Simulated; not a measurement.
**CdH2SO (model structure): convergence and level of theory in optics**

Aim: to see which settings the spectrum of CdH2SO (model structure) depends on, and what each costs. The cell was made here by substitution or stacking, whether or not such a phase is known.

Method: DFT, PBE, plane-wave PAW, default files, scalar-relativistic, independent-particle optical response without local fields.

This is a report of a sequence of runs, with most program output left out.

### 1. Starting point

The cell holds 5 atoms: 1 Cd, 1 S, 1 O and 2 H. Its edges and angles: a = 3.881 Å, b = 3.881 Å, c = 33.006 Å, α = 90.0°, β = 90.0°, γ = 120.0°. The O of the upper face replaced by S in a single layer of CdH2O2. Vacuum lies along c. The height across the vacuum is the one that the program set for its solve, not the one typed.

### 2. Relaxation

The structure was built or cut out here, so it is relaxed before any spectrum is computed.

This step: DFT, PBE, plane-wave PAW, default files, scalar-relativistic, relaxation.

The input, input.yaml:

```yaml
crystal:
  lattice:
    - [3.88059981, 0.0, 0.0]
    - [-1.9402999, 3.36069802, 0.0]
    - [0.0, 0.0, 20.16976015]
  atoms:
    - { symbol: Cd, position: [0.33333333, 0.66666667, 0.5] }
    - { symbol: S, position: [0.0, 0.0, 0.56114356] }
    - { symbol: O, position: [0.66666667, 0.33333333, 0.43885644] }
    - { symbol: H, position: [0.0, 0.0, 0.61410086] }
    - { symbol: H, position: [0.66666667, 0.33333333, 0.38589914] }
  periodic: [true, true, false]
kpoints:
  mp_grid: { grid: [8, 8, 1] }
scf:
  occupations: { method: fermi_dirac, width: 0.05 }
hamiltonian:
  xc: pbe
  pseudopotentials: { kind: paw }
output:
  forces: true
  stress: true
relax:
  f_tol: 0.02
  max_steps: 50
  cell: {}
```

Started as:

```
> dft run input.yaml --threads 4 --pin off --max-ram 8192MiB --backend cpu --events-out ev --progress --plain --runs-dir out
```

Elapsed: 14 s, on 4 threads of Intel Xeon Platinum 8488C (Sapphire Rapids), shared host; peak memory 0.78 GiB.

With the open boundary the program solves in a cell lengthened to 33.0 Å along the normal; volumes below are of that cell.

Relaxation path:

| step | energy less that of the first step (eV) | largest force component (eV/Å) | volume (Å³) |
| --- | --- | --- | --- |
| 1 | 0.0000 | 15.3948 | 430.44 |
| 2 | -1.6065 | 5.1591 | 433.06 |
| 3 | -1.8948 | 2.1847 | 428.18 |
| 4 | -1.9709 | 0.2022 | 434.18 |
| 5 | -1.9744 | 0.0490 | 437.42 |
| 6 | -1.9743 | 0.0345 | 439.36 |
| 7 | -1.9741 | 0.0117 | 440.32 |
| 8* | -1.9775 | 0.0117 | 440.32 |

Relaxation steps marked * repeat the geometry before them on a plane-wave basis chosen anew for their cell, so energy and pressure can jump there.

The run keeps the 6 symmetry operations that it works with, so distortions that break them were not tested.

| cell as run | before | after | change |
| --- | --- | --- | --- |
| a (Å) | 3.881 | 3.925 | +1.1 % |
| b (Å) | 3.881 | 3.925 | +1.1 % |

The atoms that moved most (Å, along periodic axes as changes of fractional coordinates times the final cell, across vacuum about the mean position):

| atom | dx | dy | dz | length |
| --- | --- | --- | --- | --- |
| Cd1 | 0.000 | 0.000 | -0.188 | 0.188 |
| H4 | 0.000 | 0.000 | 0.168 | 0.168 |
| H5 | 0.000 | 0.000 | 0.115 | 0.115 |
| S2 | 0.000 | 0.000 | -0.114 | 0.114 |
| O3 | 0.000 | 0.000 | 0.019 | 0.019 |

Final coordinates:

```xyz
5
Lattice="3.9249 0.0000 0.0000 -1.9624 3.3990 0.0000 0.0000 0.0000 33.0055" Properties=species:S:1:pos:R:3
Cd    0.0000    2.2660    9.8967
S     0.0000    0.0000   11.2042
O     1.9624    1.1330    8.8707
H     0.0000    0.0000   12.5542
H     1.9624    1.1330    7.8986
```

The relaxation ends with a largest force component of 0.012 eV/Å.

### 3. Spectrum

With the density converged, the vertical transitions are summed over the zone.

This step: DFT, PBE, plane-wave PAW, default files, scalar-relativistic, independent-particle optical response without local fields.

The input, input.yaml:

```yaml
crystal:
  lattice:
    - [3.9248797561, -2.9e-09, 0.0]
    - [-1.9624398755, 3.3990455771, 0.0]
    - [0.0, 0.0, 33.0055479164]
  atoms:
    - { symbol: Cd, position: [0.3333333333, 0.6666666667, 0.2998494674] }
    - { symbol: S, position: [0.0, 0.0, 0.3394626511] }
    - { symbol: O, position: [0.6666666667, 0.3333333333, 0.268765201] }
    - { symbol: H, position: [0.0, 0.0, 0.3803656861] }
    - { symbol: H, position: [0.6666666667, 0.3333333333, 0.2393122827] }
  periodic: [true, true, false]
kpoints:
  mp_grid: { grid: [8, 8, 1] }
scf:
  occupations: { method: fixed }
hamiltonian:
  xc: pbe
  pseudopotentials: { kind: paw }
output:
  optics:
    e_range: [0, 15]
    de: 0.05
    sigma: 0.1
    nscf_kmesh: { grid: [12, 12, 1] }
    bands: { spectra_wanted_up_to: 15 }
```

It took 38 s on 4 threads; peak memory 1.6 GiB; 2.4 min of CPU time.

This step gave:

```
static polarisability along x                         : 1.518 Å
onset (0.5 % absorbance, or the direct gap if higher) : 2.976 eV
strongest absorbance peak                             : 6.041 eV
peak absorbance                                       : 10.84 %
least direct gap on the mesh                          : 1.531 eV
bands summed                                          : 95
spectra valid up to                                   : 19.85 eV
program's estimate of the k-sum error in Im epsilon   : 0.11 %
electrons in the f-sum                                : 13.55
```

The absorbance of the free sheet, E ∥ x or y has structure finer than the step of the table below, so its rows give means over 0.5 eV, whole bins alone (the curve runs from 0 to 15 eV). Peaks (eV: height): 6.05: 10.8, 7.90: 7.79, 8.45: 9.64, 11.05: 6.87, 12.05: 6.64, 13.55: 6.22.

Absorbance of the free sheet, E ∥ x or y against photon energy; means over each step:

| photon energy (eV) | absorbance of the free sheet, E ∥ x or y (%) |
| --- | --- |
| 1.0 | 0 |
| 1.5 | 0.140 |
| 2.0 | 0.259 |
| 2.5 | 0.252 |
| 3.0 | 0.929 |
| 3.5 | 2.11 |
| 4.0 | 2.01 |
| 4.5 | 2.72 |
| 5.0 | 5.99 |
| 5.5 | 6.08 |
| 6.0 | 9.10 |
| 6.5 | 7.39 |
| 7.0 | 6.49 |
| 7.5 | 5.78 |
| 8.0 | 6.71 |
| 8.5 | 8.88 |
| 9.0 | 7.71 |
| 9.5 | 6.54 |
| 10.0 | 4.67 |
| 10.5 | 5.50 |
| 11.0 | 6.33 |
| 11.5 | 5.22 |
| 12.0 | 5.75 |
| 12.5 | 4.86 |
| 13.0 | 4.73 |
| 13.5 | 5.49 |
| 14.0 | 3.75 |
| 14.5 | 4.43 |

### 4. Sum at the mesh points, 11×11×1

Without k·p interpolation the sum runs over the mesh points alone, as most programs do it; it is cheaper and noisier.

input.yaml, as its differences from that of step 3:

```diff
@@ -24,3 +24,4 @@
     sigma: 0.1
-    nscf_kmesh: { grid: [12, 12, 1] }
+    nscf_kmesh: { grid: [11, 11, 1] }
+    kdotp_interpolation: "off"
     bands: { spectra_wanted_up_to: 15 }
```

Elapsed: 20 s, on 4 threads; peak memory 1.3 GiB.

Read-outs, printed or worked out from the files:

| Item | Value |
| --- | --- |
| static polarisability along x | 1.519 Å |
| spectra valid up to | 19.86 eV |
| electrons in the f-sum | 13.54 |

The sum runs over mesh points 0.17 Å⁻¹ apart with no interpolation, so peaks are partly noise of the mesh and static values carry its error.

The absorbance of the free sheet has structure finer than the step of the table below, so its rows give means over 0.5 eV, whole bins alone (the curve runs from 0 to 15 eV). Peaks (eV: height): base run 6.05: 10.8, 7.90: 7.79, 8.45: 9.64, 11.05: 6.87, 12.05: 6.64, 13.55: 6.22; sum at the mesh points, 11×11×1 4.90: 8.14, 5.50: 9.07, 6.05: 12.0, 7.65: 7.90, 8.40: 10.0, 8.80: 9.85, 9.50: 7.37.

The runs together. Table of absorbance of the free sheet by photon energy; means over each step:

| photon energy (eV) | base run (%) | sum at the mesh points, 11×11×1 (%) |
| --- | --- | --- |
| 1.0 | 0 | 0 |
| 1.5 | 0.140 | 0.131 |
| 2.0 | 0.259 | 0.228 |
| 2.5 | 0.252 | 0.258 |
| 3.0 | 0.929 | 0.849 |
| 3.5 | 2.11 | 1.94 |
| 4.0 | 2.01 | 2.32 |
| 4.5 | 2.72 | 2.65 |
| 5.0 | 5.99 | 5.96 |
| 5.5 | 6.08 | 6.43 |
| 6.0 | 9.10 | 8.71 |
| 6.5 | 7.39 | 7.61 |
| 7.0 | 6.49 | 6.55 |
| 7.5 | 5.78 | 5.77 |
| 8.0 | 6.71 | 6.53 |
| 8.5 | 8.88 | 8.56 |
| 9.0 | 7.71 | 7.86 |
| 9.5 | 6.54 | 6.61 |
| 10.0 | 4.67 | 4.55 |
| 10.5 | 5.50 | 5.68 |
| 11.0 | 6.33 | 6.28 |
| 11.5 | 5.22 | 5.03 |
| 12.0 | 5.75 | 5.97 |
| 12.5 | 4.86 | 4.85 |
| 13.0 | 4.73 | 4.83 |
| 13.5 | 5.49 | 5.24 |
| 14.0 | 3.75 | 3.93 |
| 14.5 | 4.43 | 4.39 |

The static polarisability stays at 1.52 Å and the least direct gap stays at 1.53 eV, in 51 % of the base run's time.

### 5. Biaxial strain, x -2.0 %, y -2.0 %

How does the response follow a deformation of the cell?

input.yaml, as its differences from that of step 4:

```diff
@@ -2,4 +2,4 @@
   lattice:
-    - [3.9248797561, -2.9e-09, 0.0]
-    - [-1.9624398755, 3.3990455771, 0.0]
+    - [3.846382161, -2.9e-09, 0.0]
+    - [-1.923191078, 3.3310646655, 0.0]
     - [0.0, 0.0, 33.0055479164]
@@ -24,4 +24,3 @@
     sigma: 0.1
-    nscf_kmesh: { grid: [11, 11, 1] }
-    kdotp_interpolation: "off"
+    nscf_kmesh: { grid: [12, 12, 1] }
     bands: { spectra_wanted_up_to: 15 }
```

It took 37 s on 4 threads; peak memory 1.6 GiB; 2.3 min of CPU time.

Read-outs, printed or worked out from the files:

* static polarisability along x: 1.511 Å
* onset (0.5 % absorbance, or the direct gap if higher): 3.092 eV
* strongest absorbance peak: 6.321 eV
* peak absorbance: 11.14 %
* least direct gap on the mesh: 1.435 eV
* bands summed: 94
* spectra valid up to: 19.94 eV
* program's estimate of the k-sum error in Im epsilon: 0.12 %
* electrons in the f-sum: 13.71

The atoms keep their fractional positions in the strained cell; they aren't relaxed.

The absorbance of the free sheet has structure finer than the step of the table below, so its rows give means over 0.5 eV, whole bins alone (the curve runs from 0 to 15 eV). Peaks (eV: height): base run 6.05: 10.8, 7.90: 7.79, 8.45: 9.64, 11.05: 6.87, 12.05: 6.64, 13.55: 6.22; biaxial strain, x -2.0 %, y -2.0 % 6.30: 11.1, 7.80: 8.26, 8.50: 10.4, 11.20: 7.08, 11.90: 6.75, 13.75: 6.53.

The runs together. The absorbance of the free sheet by photon energy; means over each step:

| photon energy (eV) | base run (%) | biaxial strain, x -2.0 %, y -2.0 % (%) |
| --- | --- | --- |
| 1.0 | 0 | 5.2e-5 |
| 1.5 | 0.140 | 0.131 |
| 2.0 | 0.259 | 0.195 |
| 2.5 | 0.252 | 0.218 |
| 3.0 | 0.929 | 0.571 |
| 3.5 | 2.11 | 2.03 |
| 4.0 | 2.01 | 1.82 |
| 4.5 | 2.72 | 2.51 |
| 5.0 | 5.99 | 5.59 |
| 5.5 | 6.08 | 5.61 |
| 6.0 | 9.10 | 8.04 |
| 6.5 | 7.39 | 9.30 |
| 7.0 | 6.49 | 6.96 |
| 7.5 | 5.78 | 6.38 |
| 8.0 | 6.71 | 6.89 |
| 8.5 | 8.88 | 9.10 |
| 9.0 | 7.71 | 8.77 |
| 9.5 | 6.54 | 6.61 |
| 10.0 | 4.67 | 5.53 |
| 10.5 | 5.50 | 5.80 |
| 11.0 | 6.33 | 6.53 |
| 11.5 | 5.22 | 5.66 |
| 12.0 | 5.75 | 6.09 |
| 12.5 | 4.86 | 5.28 |
| 13.0 | 4.73 | 4.93 |
| 13.5 | 5.49 | 5.54 |
| 14.0 | 3.75 | 4.48 |
| 14.5 | 4.43 | 4.28 |

The static polarisability goes from 1.52 to 1.51 Å, the least direct gap goes from 1.53 to 1.43 eV, the onset goes from 2.98 to 3.09 eV and the strongest peak goes from 6.04 to 6.32 eV, at about the same cost.

### 6. A changed input

In this try the input is made faulty on purpose, to show what that does.

input.yaml, as its differences from that of step 5:

```diff
@@ -2,4 +2,4 @@
   lattice:
-    - [3.846382161, -2.9e-09, 0.0]
-    - [-1.923191078, 3.3310646655, 0.0]
+    - [3.9248797561, -2.9e-09, 0.0]
+    - [-1.9624398755, 3.3990455771, 0.0]
     - [0.0, 0.0, 33.0055479164]
@@ -16,2 +16,3 @@
   occupations: { method: fixed }
+  max_iter: 60
 hamiltonian:
@@ -26 +27,2 @@
     bands: { spectra_wanted_up_to: 15 }
+    scissors: -8.0
```

Run time: 38 s. Hardware: 4 threads; peak memory 2.2 GiB.

The run ended with an error after its SCF cycle had converged; no result of it is taken.

The program's message: “Error: optics analysis refused: output.optics.scissors = -8 eV cannot be applied: the least direct gap is 1.531180 eV, at k = (0.000000, 0.000000, 0.000000) in fractional coordinates (k-point 0, solve …”

The fault put into the input: a negative scissors shift larger than the direct gap (output.optics.scissors = -8.0).

The base run's input doesn't have this fault.

### 7. Spin-orbit coupling

Spin-orbit coupling splits p, d and f bands, most on heavy atoms, and doubles the states to solve for.

This step: DFT, PBE, plane-wave PAW, default files, with spin-orbit coupling, independent-particle optical response without local fields.

input.yaml, as its differences from that of step 6:

```diff
@@ -16,6 +16,8 @@
   occupations: { method: fixed }
-  max_iter: 60
 hamiltonian:
   xc: pbe
-  pseudopotentials: { kind: paw }
+  pseudopotentials: { kind: paw_fr }
+magnetization:
+  noncollinear: true
+  spin_orbit: true
 output:
@@ -27,2 +29 @@
     bands: { spectra_wanted_up_to: 15 }
-    scissors: -8.0
```

Wall time 4.7 min (4 threads); peak memory 3.8 GiB.

Read-outs, printed or worked out from the files:

| Quantity | Value |
| --- | --- |
| static polarisability along x | 1.520 Å |
| onset (0.5 % absorbance, or the direct gap if higher) | 2.974 eV |
| strongest absorbance peak | 6.040 eV |
| peak absorbance | 10.81 % |
| least direct gap on the mesh | 1.511 eV |
| bands summed | 189 |
| spectra valid up to | 19.83 eV |
| program's estimate of the k-sum error in Im epsilon | 0.11 % |
| electrons in the f-sum | 13.53 |

The absorbance of the free sheet has structure finer than the step of the table below, so its rows give means over 0.5 eV, whole bins alone (the curve runs from 0 to 15 eV). Peaks (eV: height): base run 6.05: 10.8, 7.90: 7.79, 8.45: 9.64, 11.05: 6.87, 12.05: 6.64, 13.55: 6.22; spin-orbit coupling 6.05: 10.8, 7.90: 7.67, 8.55: 8.99, 11.05: 6.89, 12.05: 6.32, 13.55: 5.99.

The runs together. The absorbance of the free sheet by photon energy; means over each step:

| photon energy (eV) | base run (%) | spin-orbit coupling (%) |
| --- | --- | --- |
| 1.0 | 0 | 0 |
| 1.5 | 0.140 | 0.140 |
| 2.0 | 0.259 | 0.258 |
| 2.5 | 0.252 | 0.252 |
| 3.0 | 0.929 | 0.933 |
| 3.5 | 2.11 | 2.11 |
| 4.0 | 2.01 | 2.01 |
| 4.5 | 2.72 | 2.75 |
| 5.0 | 5.99 | 6.00 |
| 5.5 | 6.08 | 6.09 |
| 6.0 | 9.10 | 9.09 |
| 6.5 | 7.39 | 7.41 |
| 7.0 | 6.49 | 6.49 |
| 7.5 | 5.78 | 5.82 |
| 8.0 | 6.71 | 6.97 |
| 8.5 | 8.88 | 8.50 |
| 9.0 | 7.71 | 7.74 |
| 9.5 | 6.54 | 6.56 |
| 10.0 | 4.67 | 4.66 |
| 10.5 | 5.50 | 5.50 |
| 11.0 | 6.33 | 6.35 |
| 11.5 | 5.22 | 5.26 |
| 12.0 | 5.75 | 5.61 |
| 12.5 | 4.86 | 4.97 |
| 13.0 | 4.73 | 4.74 |
| 13.5 | 5.49 | 5.42 |
| 14.0 | 3.75 | 3.82 |
| 14.5 | 4.43 | 4.46 |

The static polarisability stays at 1.52 Å, the least direct gap goes from 1.53 to 1.51 eV, the onset hardly moves (2.976 to 2.974 eV) and the strongest peak stays at 6.04 eV, at 7.3 times the base run's time.

### 8. Functional r2SCAN

r2SCAN is a meta-GGA; through the kinetic-energy density it tends to open gaps somewhat over a GGA.

This step: DFT, r2SCAN, plane-wave PAW, default files, scalar-relativistic, independent-particle optical response without local fields.

input.yaml, as its differences from that of step 7:

```diff
@@ -17,7 +17,4 @@
 hamiltonian:
-  xc: pbe
-  pseudopotentials: { kind: paw_fr }
-magnetization:
-  noncollinear: true
-  spin_orbit: true
+  xc: r2scan
+  pseudopotentials: { kind: paw }
 output:
```

The job ended after 77 s (4 threads; peak memory 2.2 GiB; 4.9 min of CPU time).

Numbers from this step:

* static polarisability along x: 1.279 Å
* onset (0.5 % absorbance, or the direct gap if higher): 3.580 eV
* strongest absorbance peak: 6.644 eV
* peak absorbance: 10.79 %
* least direct gap on the mesh: 2.032 eV
* bands summed: 92
* spectra valid up to: 20.07 eV
* program's estimate of the k-sum error in Im epsilon: 0.13 %
* electrons in the f-sum: 13.80

The absorbance of the free sheet has structure finer than the step of the table below, so its rows give means over 0.5 eV, whole bins alone (the curve runs from 0 to 15 eV). Peaks (eV: height): base run 6.05: 10.8, 7.90: 7.79, 8.45: 9.64, 11.05: 6.87, 12.05: 6.64, 13.55: 6.22; functional r2SCAN 6.65: 10.8, 8.40: 7.69, 9.10: 9.99, 11.75: 6.61, 12.35: 6.64, 14.40: 6.93.

The runs together. Table of absorbance of the free sheet by photon energy; means over each step:

| photon energy (eV) | base run (%) | functional r2SCAN (%) |
| --- | --- | --- |
| 1.0 | 0 | 0 |
| 1.5 | 0.140 | 0 |
| 2.0 | 0.259 | 0.108 |
| 2.5 | 0.252 | 0.215 |
| 3.0 | 0.929 | 0.213 |
| 3.5 | 2.11 | 0.570 |
| 4.0 | 2.01 | 1.94 |
| 4.5 | 2.72 | 2.01 |
| 5.0 | 5.99 | 2.53 |
| 5.5 | 6.08 | 6.02 |
| 6.0 | 9.10 | 6.34 |
| 6.5 | 7.39 | 9.03 |
| 7.0 | 6.49 | 7.42 |
| 7.5 | 5.78 | 6.83 |
| 8.0 | 6.71 | 5.75 |
| 8.5 | 8.88 | 6.50 |
| 9.0 | 7.71 | 8.42 |
| 9.5 | 6.54 | 7.92 |
| 10.0 | 4.67 | 7.12 |
| 10.5 | 5.50 | 5.08 |
| 11.0 | 6.33 | 5.13 |
| 11.5 | 5.22 | 6.34 |
| 12.0 | 5.75 | 5.71 |
| 12.5 | 4.86 | 5.83 |
| 13.0 | 4.73 | 5.34 |
| 13.5 | 5.49 | 4.75 |
| 14.0 | 3.75 | 4.92 |
| 14.5 | 4.43 | 5.19 |

The static polarisability goes from 1.52 to 1.28 Å, the least direct gap goes from 1.53 to 2.03 eV, the onset goes from 2.98 to 3.58 eV and the strongest peak goes from 6.04 to 6.64 eV, at 2.0 times the base run's time.

### 9. The ladder

Missteps, static runs and runs along another axis are left out of this table.

Times are for 4 threads of Intel Xeon Platinum 8488C (Sapphire Rapids), shared host. The runs compared:

| no. | run | static polarisability along x (Å) | least direct gap on the mesh (eV) | time | memory (GiB) |
| --- | --- | --- | --- | --- | --- |
| 1 | spectrum | 1.518 | 1.531 | 38 s | 1.6 |
| 2 | sum at the mesh points, 11×11×1 (k not converged) | 1.519 | 1.531 | 20 s | 1.3 |
| 3 | biaxial strain, x -2.0 %, y -2.0 % | 1.511 | 1.435 | 37 s | 1.6 |
| 4 | spin-orbit coupling | 1.520 | 1.511 | 4.7 min | 3.8 |
| 5 | functional r2SCAN | 1.279 | 2.032 | 77 s | 2.2 |

### 10. What came out

| Quantity | Value |
| --- | --- |
| static polarisability along x | 1.52 Å |
| onset (0.5 % absorbance, or the direct gap if higher) | 2.98 eV |
| strongest absorbance peak | 6.04 eV |
| peak absorbance | 10.8 % |

The static polarisability, missteps apart, moves most in “functional r2SCAN” (-16 %). It changes by under 1 % in “biaxial strain, x -2.0 %, y -2.0 %”, “spin-orbit coupling” and “sum at the mesh points, 11×11×1”. The absorbance passes 0.5 % only at 2.98 eV, 1.44 eV above the least direct gap: the lowest transitions are weak or forbidden for this polarisation, or few states take part. Across the runs of step 9 the static polarisability along x runs from 1.28 Å (functional r2SCAN) to 1.52 Å (spin-orbit coupling), while the wall time spans a factor of 14. Excitons and phonon-assisted transitions are missing, and so are local fields; PBE gaps are as a rule too small, which pulls the onset down and the polarisability up. In the base run ε includes the program's bounded estimate of what the bands above those summed add. In the base run the cell is 33.0 Å high, and the in-plane polarisability is (ε − 1) times that height over 4π; a run in another cell uses its own height.

[Logs are printed without paths, hosts, clocks, repeated set-up lines and the standing remarks that a program may print on its own settings, such as how far it seeks lower states.]

[Hosts, paths, dates, database ids (printed as entryN), source tags and the programs' standing remarks are cut or masked in the printed files.]
